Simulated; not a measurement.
The crystal is Ge3N4 (P6_3/m).

```xyz
14
Lattice="8.0509 0.0000 0.0000 -4.0255 6.9723 0.0000 0.0000 0.0000 3.0835" Properties=species:S:1:pos:R:3 pbc="T T T"
Ge    5.7275    1.6419    2.3126
Ge    1.4418    5.7811    0.7709
Ge    0.2602    2.8331    0.7709
Ge    3.7653    4.1392    2.3126
Ge    2.5836    1.1912    2.3126
Ge   -1.7020    5.3304    0.7709
N     4.0255    2.3241    2.3126
N     0.0000    4.6482    0.7709
N     1.4755    6.7821    2.3126
N     2.9152    4.6689    0.7709
N     6.6112    2.1132    0.7709
N    -2.5858    4.8591    2.3126
N     2.5499    0.1902    0.7709
N     1.1102    2.3034    2.3126
```

The cell and positions are those that the Materials Project relaxed with its own functionals (PBE, PBE+U or r2SCAN), kept fixed. PAW set soft_2, made with PBE.

Gaps computed with an electronic-structure code without a self-energy: LDA 2.13 eV, PBEsol 2.12 eV, PBE 2.16 eV, PBE+SOC 2.16 eV, HSE06 3.67 eV, PBE0 4.39 eV and DDH-PBE0 3.90 eV.

Question: What gap should G0W0 on PBE give (3×3×4 mesh, 795 empty bands, screening to 160 eV, default PAW files)?

About 3.64 eV: on its mesh the run moves the gap from 2.16 eV by +1.48 eV. Among the scalar-relativistic levels given, HSE06 is nearest (+0.03 eV). Bands and cutoff are finite, so the gap is not at the basis limit. The miss can reach some tenths of an eV and take either sign; the mesh is an error of its own. The 3×3×4 mesh is coarse for this cell (its supercell is 12 Å along the shortest edge). The RPA ε∞ on it, from the PBE start, is 4.87 and 5.50; such meshes misread the long-range screening, most where the gap is narrow. The many-body steps are scalar-relativistic: spin-orbit coupling is not in them.

Wall times in the study that this comes from, which may hold more runs than are used here (Ge3N4, 14 atoms, cutoff 420 eV), all on 1 × NVIDIA H100 80GB HBM3 (shared by up to 6 runs) with 2 threads of AMD EPYC 7R13 (Zen 3), shared host:

| run | level | k-mesh | empty bands | screening cutoff | frequencies | wall time |
| --- | --- | --- | --- | --- | --- | --- |
| SCF and bands | PBE | 6×6×8 | – | – | – | 7.8 s |
| G0W0 | PBE | 3×3×4 | 795 | 160 eV | contour deformation | 39 s |
| SCF and bands | HSE06 | 3×3×6 | – | – | – | 50 s |
| SCF and bands | PBE, spin-orbit | 6×6×8 | – | – | – | 9.4 s |
| SCF and bands | PBE0 | 3×3×6 | – | – | – | 57 s |
| SCF and bands | LDA | 6×6×8 | – | – | – | 6.3 s |
| SCF and bands | PBEsol | 6×6×8 | – | – | – | 8.2 s |
| SCF and bands | dielectric-dependent PBE0 | 3×3×6 | – | – | – | 3.9 min |

[Paths, hosts, dates, memory and timing lines, banners, echoed tables and standing remarks are left out of the program output.]

[Logs are printed without paths, hosts, clocks, repeated set-up lines and the standing remarks that a program may print on its own settings, such as how far it seeks lower states.]

[Runs of the session that timed out or met a known fault of the program may be left out.]

[Cells called generated may have been cut or substituted from an entry of the Crystallography Open Database or the Materials Project.]

[Hosts, paths, dates, database ids (printed as entryN), source tags and the programs' standing remarks are cut or masked in the printed files.]
